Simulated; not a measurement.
# How many bands does the GW gap of HgS (P3_221) need?

Aim: see how the G0W0 gap of HgS (P3_221) on PBE moves with empty bands and screening cutoff, and what each rung costs.

Calculated with an electronic-structure code; G0W0 on PBE, plane waves, PAW.

**1. The starting structure**

The structure is trigonal, space group P3_221 (No. 154). Conventional cell: a = 4.431 Å, b = 4.431 Å, c = 9.746 Å, α = 90.00°, β = 90.00°, γ = 120.00°. Nearest to Hg lie 2 S at 2.39 Å. Nearest to S lie 2 Hg at 2.39 Å. Farther neighbours and most contacts between anions are not listed.

The cell and positions are those that the Materials Project relaxed with its own functionals (PBE, PBE+U or r2SCAN), kept fixed. Spin-orbit coupling is left out unless a step names it. The default PAW set here is soft_2. Its files were made with PBE.

**2. 161 empty bands, screening to 57 eV**

G0W0 replaces the xc potential by the self-energy, built once from these orbitals. Only a window of levels is corrected, while the sums run over the empty bands that the input names.

Contents of input.yaml:

```yaml
crystal:
  lattice:
    - [4.4307081365, 0.0, 0.0]
    - [-2.2153540683, 3.837105803, 0.0]
    - [0.0, 0.0, 9.745591]
  atoms:
    - { symbol: Hg, position: [0.24155, 0.0, 0.66666667] }
    - { symbol: Hg, position: [0.75845, 0.75845, 0.0] }
    - { symbol: Hg, position: [0.0, 0.24155, 0.33333333] }
    - { symbol: S, position: [0.543488, 0.0, 0.16666667] }
    - { symbol: S, position: [0.456512, 0.456512, 0.5] }
    - { symbol: S, position: [0.0, 0.543488, 0.83333333] }
kpoints:
  mp_grid: { grid: [6, 6, 2] }
hamiltonian:
  xc: pbe
scf:
  occupations: { method: fixed }
gw:
  n_empty_bands: 161
  ecut_chi: 57
  qp_bands: [v2, c2]
  qp_kpoints: band_edges
  screening: { model: contour_deformation }
```

Command:

```sh
> dft run input.yaml --threads 3 --pin off --max-ram 64512MiB --backend cuda --events-out ev --progress --plain --runs-dir out --devices 1 --max-vram 24GiB  # rebuilt from the run's record
```

Numbers of over 12 decimals in the logs are rounded to 6 here.

What it wrote:

```text
GPUs: using 1 of 1 available (devices: 1).
Engine: dft, x86_64-unknown-linux-gnu
Pseudopotentials: kind: paw
Pseudopotential: Hg, paw, valence charge 20, recommended cutoff 420 eV (normal), Hg.paw
Pseudopotential: S, paw, valence charge 6, recommended cutoff 420 eV (normal), S.paw
Functional definition: PBE
  parameter kappa = 0.804
  parameter beta = 0.066725
  exchange = pbe_x(kappa = kappa, mu = beta*pi^2/3)
  correlation = pbe_c(beta = beta)
device memory: the entry about to start is reckoned to put 2.6 GiB on a device that reports 65.7 GiB free (of which the cap on the GPU budget leaves the run 24.0 GiB)
GPU FFT provider: cuFFT
GPU libraries: cuBLAS 13.8.2, cuFFT 12.4.0, cuSOLVER 12.3.4
Crystal: 6 atoms, lattice volume = 165.686 Å³
Basis set: ecut = 420 eV, 3267 PW (Γ)
Bands: 47, of which v1, the nominal top of the filled ones, is band 39 counted from 1 (38 counted from 0)
Symmetry: 6 space group operations
Space group: P3221 (ITA 154), of the structure as read, at distance tolerance 5.5e-5 Å
k-points: 14 of 72 (time reversal used)
Non-local potential: Hg, projectors of the file, l = 0: 3, l = 1: 2, l = 2: 2, l = 3: 1
Non-local potential: S, projectors of the file, l = 0: 2, l = 1: 2, l = 2: 2
PAW form: soft (Blöchl's): semilocal exchange-correlation on the pseudo side does not see the compensation charge
PAW one-centre angular grid: Hg, 590 points (default); XC on 64 Gauss nodes
PAW one-centre angular grid: S, 110 points (default); XC on 64 Gauss nodes
Initial density: superposition of atomic densities (neutral atoms: chi_scale 0, normalization atom), corrected by the library's trained network
Initial wavefunctions: pseudopotential atomic-orbital guess
GPU buffer pool allocated for 64800 grid points (all kernels)
GPU transforms: local potential and band sums: pruned to the plane-wave sphere, on 30×30×72
Functional: x = pbe(κ = 0.804, μ = 0.219515), c = pbe(β = 0.066725)
SCF iter   1: F=—  HF=-44147.460538 eV  |F-HF|=—  |Δ(HF+E_count)|=         —  Δρ=1.25e-3  dr2=2.07e-3  ethr=1.77e-3  ⟨swp⟩=5.0  Hψ=2412  notcnv=0  defer=76
preconditioner: auto → Resta (q_TF=auto, 2.406 Å⁻¹)  ε∞=5.6  [insulator: Δε(μ)=1.702 eV  Ē_g=9.893 eV  n_scr=36 (ndim 8)  ℏωp=21.2 eV  f_vac=0.078  ε∞_Penn≈5.6]
SCF iter   2: F=—  HF=-44147.461223 eV  |F-HF|=—  |Δ(HF+E_count)|=   6.85e-4  Δρ=6.62e-4  dr2=3.87e-4  ethr=2.65e-6  ⟨swp⟩=2.1  Hψ=1197  notcnv=0  defer=81
SCF iter   3: F=—  HF=-44147.461706 eV  |F-HF|=—  |Δ(HF+E_count)|=   4.83e-4  Δρ=1.73e-4  dr2=4.32e-5  ethr=4.96e-7  ⟨swp⟩=2.4  Hψ=998  notcnv=0  defer=81
SCF iter   4: F=—  HF=-44147.461766 eV  |F-HF|=—  |Δ(HF+E_count)|=   5.96e-5  Δρ=4.02e-5  dr2=2.69e-6  ethr=5.54e-8  ⟨swp⟩=2.0  Hψ=982  notcnv=0  defer=66
SCF iter   5: F=—  HF=-44147.461770 eV  |F-HF|=—  |Δ(HF+E_count)|=   3.97e-6  Δρ=1.36e-5  dr2=3.66e-7  ethr=3.45e-9  ⟨swp⟩=2.0  Hψ=992  notcnv=0  defer=68
SCF iter   6: F=-44147.461770 eV  HF=-44147.461770 eV  |F-HF|=2.42e-8  |Δ(HF+E_count)|=   3.34e-7  Δρ=3.52e-6  dr2=2.54e-8  ethr=1.28e-10  ⟨swp⟩=10.1  Hψ=2487  notcnv=0
SCF 1 converged in 6 iterations: F = -44147.461770 eV  dr2 = 2.54e-8
  greatest PAW one-centre occupation: 1.000 electrons in one spin orbital (limit 2), on the Hg atom at site 2 (counted from 0), in its partial waves of l = 0
device memory: the entry about to start is reckoned to put 3.3 GiB (of the 3.4 GiB reckoned in all, the device holds 0.1 GiB already) on a device that reports 65.6 GiB free (of which the cap on the GPU budget leaves the run 24.0 GiB)
NSCF: frozen V_eff on 14 k-points
the band table was solved once the SCF had ended and its energy, with any forces and stress, was formed, with the checks that follow a solve (2529 applications of the Hamiltonian). They found nothing against the state; the energy, forces and stress were not computed again (output.eigenvalues in the input reference)
device memory: the entry about to start is reckoned to put 4.5 GiB on a device that reports 65.7 GiB free (of which the cap on the GPU budget leaves the run 24.0 GiB)
NSCF: frozen V_eff on 14 k-points
G₀W₀ screening: q 1/14
[... further progress lines ...]
SCF converged after 6 iterations
Free energy (F): -44147.461770 eV
Harris-Foulkes:  -44147.461770 eV  (|F-HF|=2.42e-8)
Internal energy: -44147.461770 eV  (E = F + TS)
E sigma→0 (E₀):  -44147.461770 eV
Fermi energy:    6.485242 eV
--- Per-component energies (eV) ---
  E_band       = -1584.707607
  E_kinetic    = 2124.778495
  E_local      = -10643.179552  (includes V_loc(G=0)·N_el)
  E_nonlocal   = 303.189013
  E_hartree    = 4506.394151
  E_xc         = -949.233878
  E_vxc        = -1044.425704  (∫ρ·V_xc dr)
  E_paw        = -31633.430280  (= ΣΔE_a)
  E_vpaw       = -1337.863080  (= ΣTr[D̂ρ^β])
  E_aug_tail   = 0.002785  (compensation charges beyond the density's cutoff)
  E_ewald      = -7855.982503
  E_smearing   = -0.000000  (= −TS)
  E_closure    = 0.000000  (closes the sum)
  Σ components = -44147.461770   (vs F -44147.461770, Δ=0.00e0)
--- Band table (eV; the first three rows and the last of 14) ---
  k-point 0: bands = [... 35 lower, 5.2782, 6.3829, 6.4735, 6.4735, 8.1823, 9.9375, 9.9375, 11.1694, ... 4 higher]
  k-point 1: bands = [... 35 lower, 5.3499, 6.4197, 6.4852, 6.4852, 8.9604, 8.9604, 9.7233, 11.0331, ... 4 higher]
  k-point 2: bands = [... 35 lower, 5.4353, 5.9977, 6.2245, 6.4198, 8.5454, 10.0499, 10.2839, 10.7930, ... 4 higher]
  k-point 13: bands = [... 35 lower, 4.7753, 5.1984, 5.1984, 5.9864, 9.5588, 9.9224, 9.9224, 11.3951, ... 4 higher]
--- G₀W₀: contour deformation, 7 samples at zero and on the imaginary axis and 1 off it, 72 q-points, 161 empty bands' worth ---
  eigenvalues of the whole cell's RPA ε∞ on this k-mesh (on a slab, of 1 + 4πα/V) = 5.5671, 5.5671, 7.8326; static W/v taken at q = 0 is 0.154141
  bands read: the sum over 200 bands ends inside a degenerate multiplet in 2 slots, whose members it reads at an even weight; the widest, k=1: bands 200 to 201 (counted from 1) at 1/2 each
  gw.qp_kpoints: band_edges: 14 of 14 stored k-points solved, in 1 pass; an edge of the gap read off the rows below is read off those points alone
    ik  band        ε_KS         Σx   Σc(E_QP)       V_xc       Z   E_QP_lin       E_QP  E_QP is
     0    38      6.4735   -19.8649     2.8256   -16.7529  0.7374     6.1855     6.1871  root
     0    39      6.4735   -19.8649     2.8256   -16.7529  0.7374     6.1855     6.1871  root
     0    40      8.1823   -14.5419    -2.4812   -17.6580  0.7769     8.8219     8.8171  root
     0    41      9.9375    -9.7560    -3.4363   -13.7636  0.7786    10.5148    10.5088  root
     1    38      6.4852   -20.0208     2.8489   -16.8784  0.7376     6.1900     6.1917  root
     1    39      6.4852   -20.0208     2.8489   -16.8784  0.7376     6.1900     6.1917  root
     1    40      8.9604   -13.1450    -3.0439   -16.9192  0.7719     9.6991     9.6907  root
     1    41      8.9604   -13.1450    -3.0439   -16.9192  0.7719     9.6991     9.6907  root
     2    38      6.2245   -19.5243     2.9162   -16.2847  0.7335     5.8988     5.9011  root
     2    39      6.4198   -19.5222     2.8229   -16.4016  0.7363     6.1203     6.1222  root
     2    40      8.5454   -13.0771    -2.8437   -16.5839  0.7761     9.2143     9.2085  root
     2    41     10.0499   -11.5361    -3.6725   -16.0390  0.7606    10.8967    10.8804  root
     3    38      6.1940   -19.0661     2.9343   -15.8122  0.7303     5.8721     5.8744  root
     3    39      6.4192   -19.9514     2.8084   -16.8416  0.7390     6.1159     6.1177  root
     3    40      9.1369   -12.7173    -3.1953   -16.6695  0.7708     9.9034     9.8937  root
     3    41      9.2209   -12.4725    -3.2180   -16.4332  0.7706     9.9730     9.9636  root
     4    38      6.0346   -19.5778     2.9027   -16.3385  0.7338     5.6954     5.6980  root
     4    39      6.2315   -19.3607     2.8289   -16.2056  0.7357     5.9029     5.9053  root
     4    40      9.1385   -11.4533    -3.2324   -15.3973  0.7747     9.8584     9.8501  root
     4    41      9.5354   -11.1875    -3.4277   -15.3592  0.7707    10.2898    10.2794  root
     5    38      6.0068   -18.7735     2.9001   -15.5426  0.7295     5.6733     5.6760  root
     5    39      6.1949   -19.4561     2.8312   -16.3010  0.7359     5.8688     5.8711  root
     5    40      9.0107   -11.9952    -3.2139   -15.9413  0.7760     9.7514     9.7429  root
     5    41      9.4724   -10.6371    -3.3753   -14.7136  0.7743    10.1822    10.1736  root
[...]
12    38      5.9176   -19.2966     2.7385   -16.2434  0.7374     5.6007     5.6029  root
    12    39      5.9176   -19.2966     2.7385   -16.2434  0.7374     5.6007     5.6029  root
    12    40      9.3416   -10.1826    -3.4844   -14.3566  0.7824    10.0392    10.0312  root
    12    41      9.4768   -10.2865    -3.5041   -14.5263  0.7751    10.2222    10.2125  root
    13    38      5.1984   -18.0885     3.0831   -14.5832  0.7158     4.7699     4.7763  root
    13    39      5.9864   -18.9958     2.6843   -15.9498  0.7399     5.6218     5.6247  root
    13    40      9.5588   -10.7720    -3.3981   -14.9242  0.7703    10.3232    10.3129  root
    13    41      9.9224   -11.8559    -3.6019   -16.3139  0.7600    10.7960    10.7784  root
```

It took 12 s on 1 × NVIDIA H100 80GB HBM3 (shared by 3 runs) with 3 threads of AMD EPYC 7R13 (Zen 3), shared host; peak memory 1.4 GiB; 19 s of CPU time.

Reading the cycles: dr2 is the Hartree energy of the density residual (eV), the measure of convergence; HF is the Harris–Foulkes estimate of the energy, which meets the free energy F at convergence.

This step gave:

| Property | Result |
| --- | --- |
| bands summed | 200 |
| RPA ε∞ on this mesh (eigenvalues) | 5.567, 5.567, 7.833 |
| plane waves in the screening matrix | 173 |
| q-points in the mesh | 72 |
| G0W0 gap on the mesh | 2.625 eV |
| k of the valence top | 0, 0, -0.5 |
| k of the conduction bottom | 0, 0, 0 |
| starting gap on the mesh | 1.697 eV |
| Z at the valence top | 0.7376 |
| Z at the conduction bottom | 0.7769 |
| least direct G0W0 gap on the computed points | 2.630 eV |

The gap on the mesh goes from 1.70 eV to 2.63 eV, a correction of +0.93 eV. Between the two edge states, bare exchange in place of the xc potential would open the gap by 6.26 eV, and correlation takes back 5.33 eV.

**3. 457 empty bands, screening to 114 eV**

Bands and screening cutoff are moved together, since each hides the error of the other.

input.yaml, as its differences from that of step 2:

```diff
@@ -19,4 +19,4 @@
 gw:
-  n_empty_bands: 161
-  ecut_chi: 57
+  n_empty_bands: 457
+  ecut_chi: 114
   qp_bands: [v2, c2]
```

What it wrote:

```text
GPUs: using 1 of 1 available (devices: 1).
[...]
GPU FFT provider: cuFFT
GPU libraries: cuBLAS 13.8.2, cuFFT 12.4.0, cuSOLVER 12.3.4
Crystal: 6 atoms, lattice volume = 165.686 Å³
Basis set: ecut = 420 eV, 3267 PW (Γ)
Bands: 47, of which v1, the nominal top of the filled ones, is band 39 counted from 1 (38 counted from 0)
Symmetry: 6 space group operations
[...]
k-points: 14 of 72 (time reversal used)
[...]
GPU buffer pool allocated for 64800 grid points (all kernels)
[...]
SCF iter   1: F=—  HF=-44147.460538 eV  |F-HF|=—  |Δ(HF+E_count)|=         —  Δρ=1.25e-3  dr2=2.07e-3  ethr=1.77e-3  ⟨swp⟩=5.0  Hψ=2412  notcnv=0  defer=76
[...]
SCF iter   6: F=-44147.461770 eV  HF=-44147.461770 eV  |F-HF|=2.42e-8  |Δ(HF+E_count)|=   3.34e-7  Δρ=3.52e-6  dr2=2.54e-8  ethr=1.28e-10  ⟨swp⟩=10.1  Hψ=2487  notcnv=0
SCF 1 converged in 6 iterations: F = -44147.461770 eV  dr2 = 2.54e-8
[...]
NSCF: frozen V_eff on 14 k-points
[...]
G₀W₀ screening: q 1/14
[... further progress lines ...]
SCF converged after 6 iterations
Free energy (F): -44147.461770 eV
[...]
Internal energy: -44147.461770 eV  (E = F + TS)
E sigma→0 (E₀):  -44147.461770 eV
Fermi energy:    6.485242 eV
[...]
--- Band table (eV; the first three rows and the last of 14) ---
  k-point 0: bands = [... 35 lower, 5.2782, 6.3829, 6.4735, 6.4735, 8.1823, 9.9375, 9.9375, 11.1694, ... 4 higher]
  k-point 1: bands = [... 35 lower, 5.3499, 6.4197, 6.4852, 6.4852, 8.9604, 8.9604, 9.7233, 11.0331, ... 4 higher]
  k-point 2: bands = [... 35 lower, 5.4353, 5.9977, 6.2245, 6.4198, 8.5454, 10.0499, 10.2839, 10.7930, ... 4 higher]
  k-point 13: bands = [... 35 lower, 4.7753, 5.1984, 5.1984, 5.9864, 9.5588, 9.9224, 9.9224, 11.3951, ... 4 higher]
[...]
0    38      6.4735   -19.8649     2.4954   -16.7529  0.7313     5.8486     5.8570  root
     0    39      6.4735   -19.8649     2.4954   -16.7529  0.7313     5.8486     5.8570  root
     0    40      8.1823   -14.5419    -2.7803   -17.6580  0.7712     8.5192     8.5180  root
     0    41      9.9375    -9.7560    -3.6990   -13.7636  0.7750    10.2478    10.2461  root
     1    38      6.4852   -20.0208     2.5186   -16.8784  0.7315     5.8529     5.8615  root
     1    39      6.4852   -20.0208     2.5186   -16.8784  0.7315     5.8529     5.8615  root
     1    40      8.9604   -13.1450    -3.3560   -16.9192  0.7664     9.3811     9.3786  root
     1    41      8.9604   -13.1450    -3.3560   -16.9192  0.7664     9.3811     9.3786  root
[...]
13    38      5.1984   -18.0885     2.8295   -14.5832  0.7108     4.5047     4.5227  root
    13    39      5.9864   -18.9958     2.3780   -15.9498  0.7347     5.3076     5.3185  root
    13    40      9.5588   -10.7720    -3.6976   -14.9242  0.7658    10.0169    10.0134  root
    13    41      9.9224   -11.8559    -3.9441   -16.3139  0.7545    10.4418    10.4362  root
```

Wall time 36 s (1 × NVIDIA H100 80GB HBM3 (shared by 3 runs) with 3 threads); peak memory 2.1 GiB; 40 s of CPU time.

This step gave:

```
bands summed                                 : 496
RPA ε∞ on this mesh (eigenvalues)            : 5.538, 5.538, 7.731
plane waves in the screening matrix          : 461
q-points in the mesh                         : 72
G0W0 gap on the mesh                         : 2.657 eV
k of the valence top                         : 0, 0, -0.5
k of the conduction bottom                   : 0, 0, 0
starting gap on the mesh                     : 1.697 eV
Z at the valence top                         : 0.7315
Z at the conduction bottom                   : 0.7712
least direct G0W0 gap on the computed points : 2.661 eV
```

Against the run with 6×6×2 mesh, 161 empty bands, screening to 57 eV, the gap moves by +0.03 eV.

**4. 985 empty bands, screening to 190 eV**

input.yaml, as its differences from that of step 3:

```diff
@@ -19,4 +19,4 @@
 gw:
-  n_empty_bands: 457
-  ecut_chi: 114
+  n_empty_bands: 985
+  ecut_chi: 190.0
   qp_bands: [v2, c2]
```

What it wrote:

```text
GPUs: using 1 of 1 available (devices: 1).
[...]
GPU FFT provider: cuFFT
GPU libraries: cuBLAS 13.8.2, cuFFT 12.4.0, cuSOLVER 12.3.4
Crystal: 6 atoms, lattice volume = 165.686 Å³
Basis set: ecut = 420 eV, 3267 PW (Γ)
Bands: 47, of which v1, the nominal top of the filled ones, is band 39 counted from 1 (38 counted from 0)
Symmetry: 6 space group operations
[...]
k-points: 14 of 72 (time reversal used)
[...]
1    41      8.9604   -13.1450    -3.5189   -16.9192  0.7650     9.2166     9.2157  root
[...]
13    38      5.1984   -18.0885     2.7049   -14.5832  0.7097     4.3716     4.3980  root
    13    39      5.9864   -18.9958     2.2252   -15.9498  0.7335     5.1487     5.1657  root
    13    40      9.5588   -10.7720    -3.8442   -14.9242  0.7647     9.8683     9.8668  root
    13    41      9.9224   -11.8559    -4.1165   -16.3139  0.7532    10.2663    10.2639  root
[key lines of the parts left out:]
SCF converged after 6 iterations
Free energy (F): -44147.461770 eV
Fermi energy:    6.485242 eV
```

Run time: 2.2 min. Hardware: 1 × NVIDIA H100 80GB HBM3 (shared by 3 runs) with 3 threads; peak memory 4 GiB; 4.1 min of CPU time.

Numbers from this step:

```yaml
bands_summed: 1024
rpa_eps_infinity_on_this_mesh_eigenvalues: 5.532, 5.532, 7.712
plane_waves_in_the_screening_matrix: 969
g0w0_gap_on_the_mesh: 2.667 eV
k_of_the_valence_top: 0, 0, -0.5
k_of_the_conduction_bottom: 0, 0, 0
starting_gap_on_the_mesh: 1.697 eV
least_direct_g0w0_gap_on_the_computed_points: 2.672 eV
```

Against the run with 6×6×2 mesh, 457 empty bands, screening to 114 eV, the gap moves by +0.011 eV.

(Continued in part 2 of 2.)

[Paths, hosts, dates, memory and timing lines, banners, echoed tables and standing remarks are left out of the program output.]

[Logs are printed without paths, hosts, clocks, repeated set-up lines and the standing remarks that a program may print on its own settings, such as how far it seeks lower states.]

[Runs of the session that timed out or met a known fault of the program may be left out.]

[Cells called generated may have been cut or substituted from an entry of the Crystallography Open Database or the Materials Project.]

[Hosts, paths, dates, database ids (printed as entryN), source tags and the programs' standing remarks are cut or masked in the printed files.]
